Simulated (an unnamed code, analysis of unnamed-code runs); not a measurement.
# In_Al under the (001) surface of MgAl2C2: energy against depth, part 2 of 3

Question: does neutral In_Al prefer the (001) surface of MgAl2C2 or the inside, and by how much? The same defect is put at one site in each of several layers from the top towards the middle of one slab. Model: a cell of 90 host atoms with 1 Al taken out and 1 In put in.

unnamed code; plane-wave PAW DFT, PBE and LDA; a slab with vacuum, neutral defects.

So far. Step 2 (The clean slab): On a dense mesh the slab's energy differs by 83 meV an atom, so the supercells take one more k-point along each vector. Step 3 (Does the supercell reconstruct?): Atoms end at most 0.03 Å from the small cell's positions, so the small cell's structure is at least a local minimum.

## (4) The defect, layer by layer

Level of this step: plane-wave PAW DFT, PBE, periodic cell with vacuum; relaxation of a neutral defect in a slab (unnamed code).

Each layer's defect is relaxed from random displacements. Layer 1 is shown in full.

layer1_M0.relax/input.yaml reads:

```yaml
crystal:
  lattice:
    - [10.171938, 0.0, 0.0]
    - [-5.085969, 8.809158, 0.0]
    - [0.0, 0.0, 23.0]
  atoms:
    - { symbol: Mg, position: [-0.00016434, -0.00108859, 0.37343048] }
    - { symbol: Mg, position: [-0.000224, -0.00113051, 0.62704568] }
    - { symbol: Al, position: [0.11091613, 0.22111562, 0.46212519] }
    - { symbol: Al, position: [0.22207042, 0.11002903, 0.28570928] }
    - { symbol: Al, position: [0.11089942, 0.22107936, 0.71476649] }
    - { symbol: Al, position: [0.22201296, 0.10999759, 0.53834562] }
    - { symbol: C, position: [0.22202039, 0.10999981, 0.44204564] }
    - { symbol: C, position: [0.11095151, 0.22113637, 0.30363554] }
    - { symbol: C, position: [0.22200411, 0.10996389, 0.69682998] }
    - { symbol: C, position: [0.11091124, 0.22111193, 0.5584278] }
    - { symbol: Mg, position: [-0.00020545, 0.33224033, 0.37343174] }
    - { symbol: Mg, position: [-0.00018677, 0.33220605, 0.62704355] }
    - { symbol: Al, position: [0.1109171, 0.55444343, 0.46212887] }
    - { symbol: Al, position: [0.22205599, 0.44336163, 0.28571141] }
    - { symbol: Al, position: [0.11089331, 0.55441658, 0.7147628] }
    - { symbol: Al, position: [0.22203112, 0.44333044, 0.53833693] }
    - { symbol: C, position: [0.22203568, 0.44333733, 0.44205146] }
    - { symbol: C, position: [0.11095171, 0.55447998, 0.30363816] }
    - { symbol: C, position: [0.22200262, 0.4433033, 0.69683824] }
    - { symbol: C, position: [0.11091617, 0.55443502, 0.55842365] }
    - { symbol: Mg, position: [-0.00014977, 0.6655993, 0.37343206] }
    - { symbol: Mg, position: [-0.00021789, 0.66552983, 0.62704137] }
    - { symbol: Al, position: [0.11092174, 0.88778109, 0.46213252] }
    - { symbol: Al, position: [0.22207295, 0.77669803, 0.28570685] }
    - { symbol: Al, position: [0.11088149, 0.88774451, 0.71476211] }
    - { symbol: Al, position: [0.2220215, 0.77665869, 0.53834549] }
    - { symbol: C, position: [0.2220322, 0.77666694, 0.44204974] }
    - { symbol: C, position: [0.11096744, 0.88781057, 0.30363625] }
    - { symbol: C, position: [0.22199664, 0.77663788, 0.69682821] }
    - { symbol: C, position: [0.11091297, 0.88777206, 0.55842303] }
    - { symbol: Mg, position: [0.33317409, -0.00110197, 0.37343322] }
    - { symbol: Mg, position: [0.33310058, -0.00113071, 0.62704213] }
    - { symbol: Al, position: [0.44423966, 0.22110774, 0.46212891] }
    - { symbol: Al, position: [0.55540445, 0.11004135, 0.28571304] }
    - { symbol: Al, position: [0.44422773, 0.22108346, 0.71475918] }
    - { symbol: Al, position: [0.55533608, 0.10998167, 0.5383403] }
    - { symbol: C, position: [0.55535, 0.10999109, 0.44205055] }
    - { symbol: C, position: [0.44428823, 0.22114445, 0.30363814] }
    - { symbol: C, position: [0.55533892, 0.10997318, 0.6968251] }
    - { symbol: C, position: [0.44423487, 0.22109912, 0.55842163] }
    - { symbol: Mg, position: [0.33315613, 0.33223245, 0.37342418] }
    - { symbol: Mg, position: [0.33313023, 0.33222571, 0.62703327] }
    - { symbol: Al, position: [0.44426286, 0.55443514, 0.4621236] }
    - { symbol: Al, position: [0.55539557, 0.44336679, 0.28571054] }
    - { symbol: In, position: [0.44422493, 0.55441837, 0.71476533] }
    - { symbol: Al, position: [0.55536678, 0.44332218, 0.5383426] }
    - { symbol: C, position: [0.55537715, 0.44333055, 0.44204713] }
    - { symbol: C, position: [0.44427548, 0.55446675, 0.30364385] }
    - { symbol: C, position: [0.55533545, 0.44330582, 0.69683605] }
    - { symbol: C, position: [0.44424985, 0.55442804, 0.55842756] }
    - { symbol: Mg, position: [0.33316046, 0.66557554, 0.37343564] }
    - { symbol: Mg, position: [0.33311827, 0.66554335, 0.62703383] }
    - { symbol: Al, position: [0.44425294, 0.88777092, 0.46212929] }
    - { symbol: Al, position: [0.55539629, 0.77668541, 0.28571369] }
    - { symbol: Al, position: [0.44422226, 0.88775526, 0.71475784] }
    - { symbol: Al, position: [0.55535181, 0.77664742, 0.53833951] }
    - { symbol: C, position: [0.55536438, 0.77665812, 0.44205052] }
    - { symbol: C, position: [0.4442951, 0.88780933, 0.30364323] }
    - { symbol: C, position: [0.55532909, 0.77663849, 0.69683384] }
    - { symbol: C, position: [0.4442417, 0.8877607, 0.55842691] }
    - { symbol: Mg, position: [0.66649522, -0.00109138, 0.37342816] }
    - { symbol: Mg, position: [0.66643927, -0.00113568, 0.62702708] }
    - { symbol: Al, position: [0.77757066, 0.22109896, 0.46213199] }
    - { symbol: Al, position: [0.88873011, 0.11003317, 0.2857101] }
    - { symbol: Al, position: [0.77756268, 0.22107869, 0.71475829] }
    - { symbol: Al, position: [0.88869197, 0.10999392, 0.53834084] }
    - { symbol: C, position: [0.88869083, 0.10999591, 0.44205345] }
    - { symbol: C, position: [0.77762686, 0.22115497, 0.30364002] }
    - { symbol: C, position: [0.88867592, 0.10996812, 0.69683373] }
    - { symbol: C, position: [0.77756358, 0.22109047, 0.5584237] }
    - { symbol: Mg, position: [0.66649359, 0.33224962, 0.37344058] }
    - { symbol: Mg, position: [0.66645523, 0.3321902, 0.6270388] }
    - { symbol: Al, position: [0.77759845, 0.5544474, 0.46213164] }
    - { symbol: Al, position: [0.88872893, 0.44337898, 0.28571143] }
    - { symbol: Al, position: [0.7775571, 0.55441664, 0.71475866] }
    - { symbol: Al, position: [0.88869307, 0.44331418, 0.538345] }
    - { symbol: C, position: [0.88869364, 0.44332249, 0.44204904] }
    - { symbol: C, position: [0.7776214, 0.55449068, 0.30363644] }
    - { symbol: C, position: [0.88867319, 0.44330448, 0.69682883] }
    - { symbol: C, position: [0.77758964, 0.55443369, 0.55842446] }
    - { symbol: Mg, position: [0.66652175, 0.66557662, 0.37342844] }
    - { symbol: Mg, position: [0.66644016, 0.66553589, 0.62703578] }
    - { symbol: Al, position: [0.77758648, 0.88777271, 0.46212808] }
    - { symbol: Al, position: [0.88874619, 0.77671135, 0.28570674] }
    - { symbol: Al, position: [0.77754916, 0.88774831, 0.71476222] }
    - { symbol: Al, position: [0.88869106, 0.77665961, 0.53834641] }
    - { symbol: C, position: [0.88870563, 0.77667048, 0.44204583] }
    - { symbol: C, position: [0.77762117, 0.88780899, 0.30363702] }
    - { symbol: C, position: [0.88866311, 0.77663922, 0.69682558] }
    - { symbol: C, position: [0.77757273, 0.88776711, 0.55842438] }
basis:
  ecutwfc: 420
  xc_grid: 2
hamiltonian:
  xc: pbe
kpoints:
  mp_grid: { grid: [2, 2, 1] }
scf:
  occupations: { method: fermi_dirac, width: 0.01 }
  max_iter: 100
output:
  forces: true
relax:
  f_tol: 0.03
  max_steps: 90
  random_displacement: { amplitude: 0.05, seed: 1513 }
```

Command:

```sh
> dft run input.yaml --threads 4 --pin off --max-ram 18841MiB --backend cpu --events-out ev --progress --plain --runs-dir out
```

Numbers of over 12 decimals in the logs are rounded to 6 here.

Output:

```text
[...]
Crystal: 90 atoms, lattice volume = 2060.943 Å³
Basis set: ecut = 420 eV, 40121 PW (Γ), exchange–correlation on 144×144×320 points (8 copies of the dense FFT grid, shifted against one another)
Bands: 311, of which v1, the nominal top of the filled ones, is band 221 counted from 1 (220 counted from 0)
Symmetry: 1 space group operations
k-points: 4
[...]
SCF iter   1: F=—  HF=-68060.417020 eV  |F-HF|=—  |Δ(HF+E_count)|=         —  Δρ=2.16e-3  dr2=1.12e0  ethr=1.77e-3  ⟨swp⟩=7.2  Hψ=5595  notcnv=0  defer=198
[...]
SCF iter   7: F=-68060.281538 eV  HF=-68060.281541 eV  |F-HF|=3.15e-6  |Δ(HF+E_count)|=   1.17e-6  Δρ=9.23e-6  dr2=5.26e-6  ethr=5.09e-9  ⟨swp⟩=4.0  Hψ=3566  notcnv=0
SCF 1 converged in 7 iterations: F = -68060.281538 eV  dr2 = 5.26e-6
[...]
relax step   1: F+E_penalty+E_count = -68060.28153791 eV  Δ(F+E_penalty+E_count) = +0.000e0 eV  max|allowed force component| = 4.172e0 eV/Å  Δτ_max = 0.0000 Å  (7 SCF iters, dr2 threshold 2.25e-5 eV, accepted)
[...]
relax step   2: F+E_penalty+E_count = -68062.61557320 eV  Δ(F+E_penalty+E_count) = -2.334e0 eV  max|allowed force component| = 9.249e-1 eV/Å  Δτ_max = 0.1882 Å  (6 SCF iters, dr2 threshold 1.00e-4 eV, accepted)
[...]
relax step   4: F+E_penalty+E_count = -68062.95385436 eV  Δ(F+E_penalty+E_count) = -1.824e-3 eV  max|allowed force component| = 6.180e-1 eV/Å  Δτ_max = 0.2000 Å  (7 SCF iters, dr2 threshold 7.19e-6 eV, accepted)
[...]
relax step   6: F+E_penalty+E_count = -68063.06467869 eV  Δ(F+E_penalty+E_count) = -9.873e-4 eV  max|allowed force component| = 6.377e-3 eV/Å  Δτ_max = 0.0188 Å  (7 SCF iters, accepted)
SCF converged after 7 iterations
Free energy (F): -68063.064679 eV
[...]
Internal energy: -68063.064679 eV  (E = F + TS)
E sigma→0 (E₀):  -68063.064679 eV
Fermi energy:    3.195544 eV
[...]
--- Forces (eV/Å), atoms counted from 1 ---
  atom   1  Mg     0.00059246    -0.00046544     0.00021960
  atom   2  Mg     0.00018321    -0.00023088     0.00022503
  [... 2 atoms left out ...]
  atom   5  Al     0.00065687     0.00294657    -0.00029906
  [... 9 atoms left out ...]
  atom  15  Al     0.00277029    -0.00079554    -0.00030095
  [... 3 atoms left out ...]
  atom  19  C     -0.00085398    -0.00036613     0.00081273
  [... 22 atoms left out ...]
  atom  42  Mg     0.00005408    -0.00081980     0.00095127
  [... 2 atoms left out ...]
  atom  45  In    -0.00009478    -0.00111853    -0.00637826
  [... 3 atoms left out ...]
  atom  49  C      0.00113563    -0.00022180     0.00136917
  [... 2 atoms left out ...]
  atom  52  Mg    -0.00072616     0.00040048     0.00003407
  [... 6 atoms left out ...]
  atom  59  C      0.00032124     0.00134222     0.00117499
  [... 22 atoms left out ...]
  atom  82  Mg     0.00032190     0.00022904     0.00088699
  [... 2 atoms left out ...]
  atom  85  Al    -0.00205613    -0.00171964    -0.00015554
  [... 5 atoms left out ...]
  max |Σ_I F_I| component: 7.03e-5 eV/Å
--- Relaxed structure (6 steps of the walk, 6 accepted, 0 SCFs on fresh bases) ---
  F+E_penalty+E_count = -68063.06467869 eV   max|allowed force component| = 6.377e-3 eV/Å
  atoms:
    - { symbol: Mg, position: [-0.000638, -0.001688, 0.373338] }
    - { symbol: Mg, position: [-0.000476, -0.001848, 0.625899] }
    [... 2 atoms left out ...]
    - { symbol: Al, position: [0.106717, 0.217053, 0.714351] }
    [... 9 atoms left out ...]
    - { symbol: Al, position: [0.106715, 0.553450, 0.714352] }
    [... 3 atoms left out ...]
    - { symbol: C, position: [0.207615, 0.435702, 0.695304] }
[...]
- { symbol: Mg, position: [0.333791, 0.333710, 0.627913] }
[...]
- { symbol: In, position: [0.443855, 0.553833, 0.726506] }
[...]
- { symbol: C, position: [0.561953, 0.435704, 0.695290] }
    [... 2 atoms left out ...]
    - { symbol: Mg, position: [0.333785, 0.663877, 0.627921] }
    [... 6 atoms left out ...]
    - { symbol: C, position: [0.561955, 0.790052, 0.695294] }
    [... 22 atoms left out ...]
    - { symbol: Mg, position: [0.663971, 0.663874, 0.627909] }
    [... 2 atoms left out ...]
    - { symbol: Al, position: [0.780603, 0.890939, 0.714345] }
    [... 5 atoms left out ...]
```

It took 4.8 min on 4 threads of Arm Neoverse V1, shared host; peak memory 11 GiB; 19 min of CPU time.

The steps of the relaxation:

| step | energy less that of the first step (eV) | largest force component (eV/Å) |
| --- | --- | --- |
| 1 | 0.0000 | 4.1725 |
| 2 | -2.3340 | 0.9249 |
| 3 | -2.6705 | 0.3391 |
| 4 | -2.6723 | 0.6180 |
| 5 | -2.7822 | 0.0535 |
| 6 | -2.7831 | 0.0064 |

The atoms that moved most (Å, from the sites as typed, ahead of the random displacement, the mean shift of all atoms taken out):

| atom | dx | dy | dz | length |
| --- | --- | --- | --- | --- |
| In45 | 0.000 | 0.000 | 0.272 | 0.272 |
| C59 | 0.000 | 0.124 | -0.033 | 0.128 |
| C49 | 0.107 | -0.061 | -0.033 | 0.128 |
| C19 | -0.107 | -0.061 | -0.033 | 0.127 |
| Al85 | 0.016 | 0.034 | -0.007 | 0.038 |
| Al75 | 0.037 | -0.003 | -0.007 | 0.038 |
| Al55 | -0.015 | 0.034 | -0.007 | 0.038 |
| Al15 | -0.037 | -0.003 | -0.007 | 0.037 |

Neighbours of In45 at the end:

| atom | distance (Å) |
| --- | --- |
| C59 | 2.201 |
| C19 | 2.201 |
| C49 | 2.201 |
| Mg52 | 2.983 |
| Mg42 | 2.984 |
| Mg82 | 2.984 |
| Al85 | 3.439 |
| Al55 | 3.439 |
| Al75 | 3.439 |
| Al35 | 3.439 |
| Al15 | 3.439 |
| Al5 | 3.439 |

All relaxations:

| layer | depth (Å) | moment (μB) | outcome | structures computed | largest displacement from the input (Å) | time |
| --- | --- | --- | --- | --- | --- | --- |
| 1 | 0.00 | 0 | converged | 6 | 0.27 | 4.8 min |
| 2 | 4.06 | 0 | converged | 6 | 0.18 | 4.4 min |

The relaxation ends 31 meV an atom lower than the displaced start, with a largest force component of 0.0064 eV/Å.

[end of part 2 of 3]

[Logs are printed without paths, hosts, clocks, repeated set-up lines and the standing remarks that a program may print on its own settings, such as how far it seeks lower states.]

[Hosts, paths, dates, database ids (printed as entryN), source tags and the programs' standing remarks are cut or masked in the printed files.]

[Maps of the electrostatic potential energy from the unnamed code leave out the sawtooth potential of an applied field or a dipole correction, so their vacuum need not be flat.]
